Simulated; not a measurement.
# VBiO4 (I4_1/a): G0W0 levels on several kinds of atomic data

Aim: G0W0 levels of VBiO4 (I4_1/a) at Γ with PAW set soft_1, hard PAW, norm-conserving and all-electron data.

Program: an electronic-structure code. Level of theory: G0W0 on PBE, plane waves, several kinds of atomic data. Results are calculated unless marked as measured.

## Step 1: The starting structure

It takes space group I4_1/a (No. 88, tetragonal). The conventional cell has a = 5.122 Å, b = 5.122 Å, c = 11.592 Å, α = 90.00°, β = 90.00°, γ = 90.00°. V has 4 O at 1.73 Å nearest. Nearest to Bi lie 8 O at 2.42 to 2.47 Å. O has 1 V at 1.73 Å and 2 Bi at 2.42 to 2.47 Å nearest. Farther neighbours and most contacts between anions are not listed.

Coordinates:

```cif
data_structure
_symmetry_space_group_name_H-M 'P 1'
_symmetry_Int_Tables_number 1
_cell_length_a 6.8346
_cell_length_b 6.8346
_cell_length_c 6.8346
_cell_angle_alpha 135.986
_cell_angle_beta 135.986
_cell_angle_gamma 64.001
_cell_volume 152.07
loop_
_atom_site_label
_atom_site_type_symbol
_atom_site_fract_x
_atom_site_fract_y
_atom_site_fract_z
_atom_site_occupancy
V1 V 0.50000 0.50000 0.00000 1
V2 V 0.25000 0.75000 0.50000 1
Bi3 Bi 0.00000 0.00000 0.00000 1
Bi4 Bi 0.75000 0.25000 0.50000 1
O5 O 0.17085 0.56190 0.89101 1
O6 O 0.31190 0.92090 0.89105 1
O7 O 0.02984 0.42085 0.10895 1
O8 O 0.67090 0.27984 0.10899 1
O9 O 0.07910 0.97016 0.39101 1
O10 O 0.72016 0.82915 0.39105 1
O11 O 0.57915 0.68810 0.60899 1
O12 O 0.43810 0.32910 0.60895 1
```

The cell and positions are those that the Materials Project relaxed with its own functionals (PBE, PBE+U or r2SCAN), kept fixed. Spin-orbit coupling is left out unless a step names it.

## Step 2: PAW set soft_1 data

Now the one-shot GW correction: screening in the RPA, then the self-energy of the levels asked for. This step takes PAW set soft_1 files.

This step: G0W0 on PBE, plane waves, PAW; PAW set soft_1.

input.yaml

```yaml
crystal:
  lattice:
    - [-2.56105292, 2.56105292, 5.7960647]
    - [2.56105292, -2.56105292, 5.7960647]
    - [2.56105292, 2.56105292, -5.7960647]
  atoms:
    - { symbol: V, position: [0.5, 0.5, 0.0] }
    - { symbol: V, position: [0.25, 0.75, 0.5] }
    - { symbol: Bi, position: [0.0, 0.0, 0.0] }
    - { symbol: Bi, position: [0.75, 0.25, 0.5] }
    - { symbol: O, position: [0.17085109, 0.56190276, 0.89100626] }
    - { symbol: O, position: [0.31190276, 0.9208965, 0.89105167] }
    - { symbol: O, position: [0.02984483, 0.42085109, 0.10894833] }
    - { symbol: O, position: [0.6708965, 0.27984483, 0.10899374] }
    - { symbol: O, position: [0.0791035, 0.97015517, 0.39100626] }
    - { symbol: O, position: [0.72015517, 0.82914891, 0.39105167] }
    - { symbol: O, position: [0.57914891, 0.68809724, 0.60899374] }
    - { symbol: O, position: [0.43809724, 0.3291035, 0.60894833] }
kpoints:
  mp_grid: { grid: [2, 2, 2] }
hamiltonian:
  xc: pbe
  pseudopotentials: { kind: paw, paw: { folder: soft_1 } }
scf:
  occupations: { method: fixed }
gw:
  n_empty_bands: 634
  ecut_chi: 150.0
  qp_bands: [v6, c3]
  qp_kpoints: [[0, 0, 0]]
  screening: { model: contour_deformation }
```

The run is started by

```console
$ dft run input.yaml --threads 3 --pin off --max-ram 92160MiB --backend cuda --events-out ev --progress --plain --runs-dir out --devices 1 --max-vram 13GiB
```

Numbers of over 12 decimals in the logs are rounded to 6 here.

The log of the run:

```text
GPUs: using 1 of 1 available (devices: 1).
Engine: dft, x86_64-unknown-linux-gnu
Pseudopotentials: kind: paw
Pseudopotential: V, paw, valence charge 13, recommended cutoff 420 eV (normal), soft_1/V.paw
Pseudopotential: Bi, paw, valence charge 15, recommended cutoff 420 eV (normal), soft_1/Bi.paw
Pseudopotential: O, paw, valence charge 6, recommended cutoff 420 eV (normal), soft_1/O.paw
Functional definition: PBE
  parameter kappa = 0.804
  parameter beta = 0.066725
  exchange = pbe_x(kappa = kappa, mu = beta*pi^2/3)
  correlation = pbe_c(beta = beta)
concurrent solve slots: 2 of 3 are kept, ahead of what memory takes: no pass of the eigensolver takes more rounds on 2
device memory: the entry about to start is reckoned to put 2.9 GiB on a device that reports 48.0 GiB free (of which the cap on the GPU budget leaves the run 13.0 GiB)
GPU FFT provider: cuFFT
GPU libraries: cuBLAS 13.8.2, cuFFT 12.4.0, cuSOLVER 12.3.4
Crystal: 12 atoms, lattice volume = 152.065 Å³
Basis set: ecut = 420 eV, 2995 PW (Γ)
Bands: 64, of which v1, the nominal top of the filled ones, is band 52 counted from 1 (51 counted from 0)
Symmetry: 8 space group operations
Space group: I41/a (ITA 88), of the structure as read, at distance tolerance 5.3e-5 Å
k-points: 4 of 8
Non-local potential: V, projectors of the file, l = 0: 3, l = 1: 2, l = 2: 3, l = 3: 1
Non-local potential: Bi, projectors of the file, l = 0: 2, l = 1: 2, l = 2: 2, l = 3: 1
Non-local potential: O, projectors of the file, l = 0: 2, l = 1: 2, l = 2: 1
PAW form: soft (Blöchl's): semilocal exchange-correlation on the pseudo side does not see the compensation charge
PAW one-centre angular grid: V, 590 points (default); XC on 64 Gauss nodes
PAW one-centre angular grid: Bi, 590 points (default); XC on 64 Gauss nodes
PAW one-centre angular grid: O, 110 points (default); XC on 64 Gauss nodes
Initial density: superposition of atomic densities (chi_scale 0.1, normalization cell, long waves kept (reshape's long-wave potential 0.01 eV rms))
Initial wavefunctions: pseudopotential atomic-orbital guess
GPU buffer pool allocated for 110592 grid points (all kernels)
GPU transforms: local potential and band sums: pruned to the plane-wave sphere, on 45×45×45
Functional: x = pbe(κ = 0.804, μ = 0.219515), c = pbe(β = 0.066725)
SCF iter   1: F=—  HF=-35169.187771 eV  |F-HF|=—  |Δ(HF+E_count)|=         —  Δρ=7.82e-2  dr2=1.62e1  ethr=3.10e-3  ⟨swp⟩=4.0  Hψ=761  notcnv=0  defer=32
preconditioner: auto → Resta (q_TF=auto, 2.561 Å⁻¹)  ε∞=5.5  [insulator: Δε(μ)=1.480 eV  Ē_g=13.350 eV  n_scr=36 (ndim 8)  ℏωp=28.2 eV  f_vac=0.000  ε∞_Penn≈5.5]
SCF iter   2: F=—  HF=-35167.655872 eV  |F-HF|=—  |Δ(HF+E_count)|=    1.53e0  Δρ=7.14e-2  dr2=7.59e0  ethr=3.10e-3  ⟨swp⟩=3.0  Hψ=536  notcnv=0  defer=34
SCF iter   3: F=—  HF=-35166.695849 eV  |F-HF|=—  |Δ(HF+E_count)|=   9.60e-1  Δρ=3.56e-2  dr2=2.41e0  ethr=3.10e-3  ⟨swp⟩=2.5  Hψ=489  notcnv=0  defer=36
SCF iter   4: F=—  HF=-35166.486793 eV  |F-HF|=—  |Δ(HF+E_count)|=   2.09e-1  Δρ=1.48e-2  dr2=4.17e-1  ethr=2.32e-3  ⟨swp⟩=2.0  Hψ=291  notcnv=0  defer=38
SCF iter   5: F=—  HF=-35166.475514 eV  |F-HF|=—  |Δ(HF+E_count)|=   1.13e-2  Δρ=4.31e-3  dr2=3.08e-2  ethr=4.01e-4  ⟨swp⟩=2.2  Hψ=333  notcnv=0  defer=38
SCF iter   6: F=—  HF=-35166.484179 eV  |F-HF|=—  |Δ(HF+E_count)|=   8.67e-3  Δρ=7.49e-4  dr2=1.20e-3  ethr=2.96e-5  ⟨swp⟩=2.0  Hψ=329  notcnv=0  defer=40
SCF iter   7: F=—  HF=-35166.485424 eV  |F-HF|=—  |Δ(HF+E_count)|=   1.24e-3  Δρ=2.45e-4  dr2=1.23e-4  ethr=1.15e-6  ⟨swp⟩=2.0  Hψ=360  notcnv=0  defer=39
SCF iter   8: F=—  HF=-35166.485471 eV  |F-HF|=—  |Δ(HF+E_count)|=   4.73e-5  Δρ=6.94e-5  dr2=9.25e-6  ethr=1.18e-7  ⟨swp⟩=2.0  Hψ=331  notcnv=0  defer=30
SCF iter   9: F=—  HF=-35166.485475 eV  |F-HF|=—  |Δ(HF+E_count)|=   3.62e-6  Δρ=1.66e-5  dr2=4.88e-7  ethr=8.89e-9  ⟨swp⟩=2.0  Hψ=331  notcnv=0  defer=26
SCF iter  10: F=-35166.485475 eV  HF=-35166.485475 eV  |F-HF|=2.38e-8  |Δ(HF+E_count)|=   2.12e-7  Δρ=4.36e-6  dr2=3.49e-8  ethr=9.62e-11  ⟨swp⟩=9.0  Hψ=833  notcnv=0
SCF 1 converged in 10 iterations: F = -35166.485475 eV  dr2 = 3.49e-8
[...]
concurrent solve slots: 2 of 3 are kept, ahead of what memory takes: no pass of the eigensolver takes more rounds on 2
device memory: the entry about to start is reckoned to put 3.6 GiB on a device that reports 48.0 GiB free (of which the cap on the GPU budget leaves the run 13.0 GiB)
NSCF: frozen V_eff on 4 k-points
[...]
concurrent solve slots: 2 of 3 are kept, ahead of what memory takes: no pass of the eigensolver takes more rounds on 2
device memory: the entry about to start is reckoned to put 3.9 GiB on a device that reports 48.0 GiB free (of which the cap on the GPU budget leaves the run 13.0 GiB)
NSCF: frozen V_eff on 4 k-points
G₀W₀ screening: q 1/4
[... further progress lines ...]
device memory: the entry about to start is reckoned to put 1.3 GiB on a device that reports 39.4 GiB free (of which the cap on the GPU budget leaves the run 13.0 GiB)
NSCF: frozen V_eff on 1 k-points
device memory: the entry about to start is reckoned to put 1.3 GiB on a device that reports 39.4 GiB free (of which the cap on the GPU budget leaves the run 13.0 GiB)
NSCF: frozen V_eff on 1 k-points
device memory: the entry about to start is reckoned to put 1.3 GiB on a device that reports 39.4 GiB free (of which the cap on the GPU budget leaves the run 13.0 GiB)
NSCF: frozen V_eff on 1 k-points
SCF converged after 10 iterations
Free energy (F): -35166.485475 eV
Harris-Foulkes:  -35166.485475 eV  (|F-HF|=2.38e-8)
Internal energy: -35166.485475 eV  (E = F + TS)
E sigma→0 (E₀):  -35166.485475 eV
Fermi energy:    8.732080 eV
--- Per-component energies (eV) ---
  E_band       = -668.567057
  E_kinetic    = 2434.434527
  E_local      = -7668.763281  (includes V_loc(G=0)·N_el)
  E_nonlocal   = 1393.870538
  E_hartree    = 2897.990776
  E_xc         = -1109.975579
  E_vxc        = -1287.797294  (∫ρ·V_xc dr)
  E_paw        = -24863.458170  (= ΣΔE_a)
  E_vpaw       = -1336.294140  (= ΣTr[D̂ρ^β])
  E_aug_tail   = 0.008583  (compensation charges beyond the density's cutoff)
  E_ewald      = -8250.592868
  E_smearing   = -0.000000  (= −TS)
  E_closure    = 0.000000  (closes the sum)
  Σ components = -35166.485475   (vs F -35166.485475, Δ=0.00e0)
--- Band table (eV) ---
  k-point 0: bands = [... 48 lower, 7.8957, 8.1650, 8.1650, 8.3802, 11.2276, 11.6884, 11.9334, 12.2029, ... 8 higher]
  k-point 1: bands = [... 48 lower, 7.9213, 7.9213, 8.5609, 8.5609, 11.6084, 11.6084, 11.8575, 11.8575, ... 8 higher]
  k-point 2: bands = [... 48 lower, 7.7636, 7.8670, 8.3374, 8.7321, 11.0046, 11.4350, 11.8420, 11.8498, ... 8 higher]
  k-point 3: bands = [... 48 lower, 7.8855, 7.8855, 8.1014, 8.1014, 11.7628, 11.7628, 11.8452, 11.8452, ... 8 higher]
--- G₀W₀: contour deformation, 7 samples at zero and on the imaginary axis and 1 off it, 8 q-points, 634 empty bands' worth ---
  eigenvalues of the whole cell's RPA ε∞ on this k-mesh (on a slab, of 1 + 4πα/V) = 5.9319, 7.7500, 7.7500; static W/v taken at q = 0 is 0.138087
  bands read: the sum over 686 bands ends inside a degenerate multiplet in 1 slot, whose members it reads at an even weight; the widest, k=0: bands 686 to 687 (counted from 1) at 1/2 each
    ik  band        ε_KS         Σx   Σc(E_QP)       V_xc       Z   E_QP_lin       E_QP  E_QP is
     0    47      7.1705   -24.4148     3.8618   -20.1365  0.7171     6.7494     6.7540  root
     0    48      7.2606   -25.1066     4.6037   -20.1629  0.6958     6.9173     6.9206  root
     0    49      7.8957   -23.8408     3.2062   -20.3652  0.7179     7.6248     7.6263  root
     0    50      8.1650   -25.7054     4.7882   -20.5804  0.7015     7.8254     7.8282  root
     0    51      8.1650   -25.7054     4.7882   -20.5804  0.7015     7.8254     7.8282  root
     0    52      8.3802   -25.9317     4.2930   -21.3612  0.7128     8.1011     8.1027  root
     0    53     11.2276   -15.8890    -6.1002   -23.0678  0.7143    12.3357    12.3063  root
     0    54     11.6884   -16.5089    -6.1407   -23.7659  0.7082    12.8389    12.8048  root
     0    55     11.9334   -17.1338    -6.6009   -24.8907  0.6799    13.1388    13.0893  root
```

It took 15 s on 1 × NVIDIA H100 80GB HBM3 (shared by 6 runs) with 3 threads of AMD EPYC 7R13 (Zen 3), shared host; peak memory 1.4 GiB; 18 s of CPU time.

In the SCF lines HF is the Harris–Foulkes energy and dr2 the Hartree energy of the density residual, in eV; the loop may stop once dr2 is under the threshold and the program's other checks hold. Hψ counts applications of the Hamiltonian.

This step gave:

```yaml
bands_summed: 686
rpa_eps_infinity_on_this_mesh_eigenvalues: 5.932, 7.750, 7.750
plane_waves_in_the_screening_matrix: 615
q_points_in_the_mesh: 8
least_direct_g0w0_gap_on_the_computed_points: 4.204 eV
```

## Step 3: Hard PAW data

This step: G0W0 on PBE, plane waves, PAW.

Edit input.yaml of step 2 so:

```diff
@@ -22,3 +22,3 @@
   xc: pbe
-  pseudopotentials: { kind: paw, paw: { folder: soft_1 } }
+  pseudopotentials: { kind: paw, source: dft }
 scf:
```

The log of the run:

```text
GPUs: using 1 of 1 available (devices: 1).
[...]
GPU FFT provider: cuFFT
GPU libraries: cuBLAS 13.8.2, cuFFT 12.4.0, cuSOLVER 12.3.4
Crystal: 12 atoms, lattice volume = 152.065 Å³
Basis set: ecut = 930 eV, 9761 PW (Γ)
Bands: 72, of which v1, the nominal top of the filled ones, is band 60 counted from 1 (59 counted from 0)
Symmetry: 8 space group operations
[...]
k-points: 4 of 8
[...]
GPU buffer pool allocated for 512000 grid points (all kernels)
[...]
SCF iter   1: F=—  HF=-42517.648488 eV  |F-HF|=—  |Δ(HF+E_count)|=         —  Δρ=7.70e-2  dr2=1.13e1  ethr=3.10e-3  ⟨swp⟩=4.2  Hψ=824  notcnv=0  defer=33
[...]
SCF iter  10: F=-42514.988310 eV  HF=-42514.988310 eV  |F-HF|=5.62e-9  |Δ(HF+E_count)|=   3.86e-9  Δρ=4.92e-6  dr2=2.67e-8  ethr=8.33e-11  ⟨swp⟩=8.5  Hψ=1148  notcnv=0
SCF 1 converged in 10 iterations: F = -42514.988310 eV  dr2 = 2.67e-8
[...]
NSCF: frozen V_eff on 4 k-points
[...]
G₀W₀ screening: q 1/4
[... further progress lines ...]
[...]
SCF converged after 10 iterations
Free energy (F): -42514.988310 eV
[...]
Internal energy: -42514.988310 eV  (E = F + TS)
E sigma→0 (E₀):  -42514.988310 eV
Fermi energy:    9.363002 eV
[...]
--- Band table (eV) ---
  k-point 0: bands = [... 56 lower, 8.5240, 8.7961, 8.7961, 9.0097, 11.8513, 12.3129, 12.5571, 12.8300, ... 8 higher]
  k-point 1: bands = [... 56 lower, 8.5500, 8.5500, 9.1936, 9.1936, 12.2319, 12.2319, 12.4823, 12.4823, ... 8 higher]
  k-point 2: bands = [... 56 lower, 8.3924, 8.4964, 8.9675, 9.3630, 11.6282, 12.0590, 12.4666, 12.4745, ... 8 higher]
  k-point 3: bands = [... 56 lower, 8.5145, 8.5145, 8.7318, 8.7318, 12.3871, 12.3871, 12.4699, 12.4699, ... 8 higher]
[...]
0    55      7.8006   -24.4073     3.8651   -20.1309  0.7169     7.3848     7.3893  root
     0    56      7.8924   -25.0963     4.5724   -20.1520  0.6956     7.5164     7.5204  root
     0    57      8.5240   -23.8286     3.1942   -20.3571  0.7176     8.2450     8.2467  root
     0    58      8.7961   -25.6980     4.7560   -20.5702  0.7012     8.4208     8.4242  root
     0    59      8.7961   -25.6980     4.7560   -20.5702  0.7012     8.4208     8.4242  root
     0    60      9.0097   -25.9248     4.2673   -21.3553  0.7125     8.7055     8.7075  root
     0    61     11.8513   -15.8905    -6.1519   -23.0676  0.7139    12.9026    12.8764  root
     0    62     12.3129   -16.5112    -6.1939   -23.7684  0.7078    13.4067    13.3762  root
     0    63     12.5571   -17.1393    -6.6506   -24.8940  0.6795    13.7054    13.6612  root
```

Run time: 23 s. Hardware: 1 × NVIDIA H100 80GB HBM3 (shared by 6 runs) with 3 threads; peak memory 2 GiB; 30 s of CPU time.

Numbers from this step:

| Quantity | Value |
| --- | --- |
| bands summed | 694 |
| RPA ε∞ on this mesh (eigenvalues) | 5.937, 7.772, 7.772 |
| plane waves in the screening matrix | 615 |
| q-points in the mesh | 8 |
| least direct G0W0 gap on the computed points | 4.169 eV |

(Part 1 of 2 ends here.)

[Paths, hosts, dates, memory and timing lines, banners, echoed tables and standing remarks are left out of the program output.]

[Logs are printed without paths, hosts, clocks, repeated set-up lines and the standing remarks that a program may print on its own settings, such as how far it seeks lower states.]

[Runs of the session that timed out or met a known fault of the program may be left out.]

[Cells called generated may have been cut or substituted from an entry of the Crystallography Open Database or the Materials Project.]

[Hosts, paths, dates, database ids (printed as entryN), source tags and the programs' standing remarks are cut or masked in the printed files.]
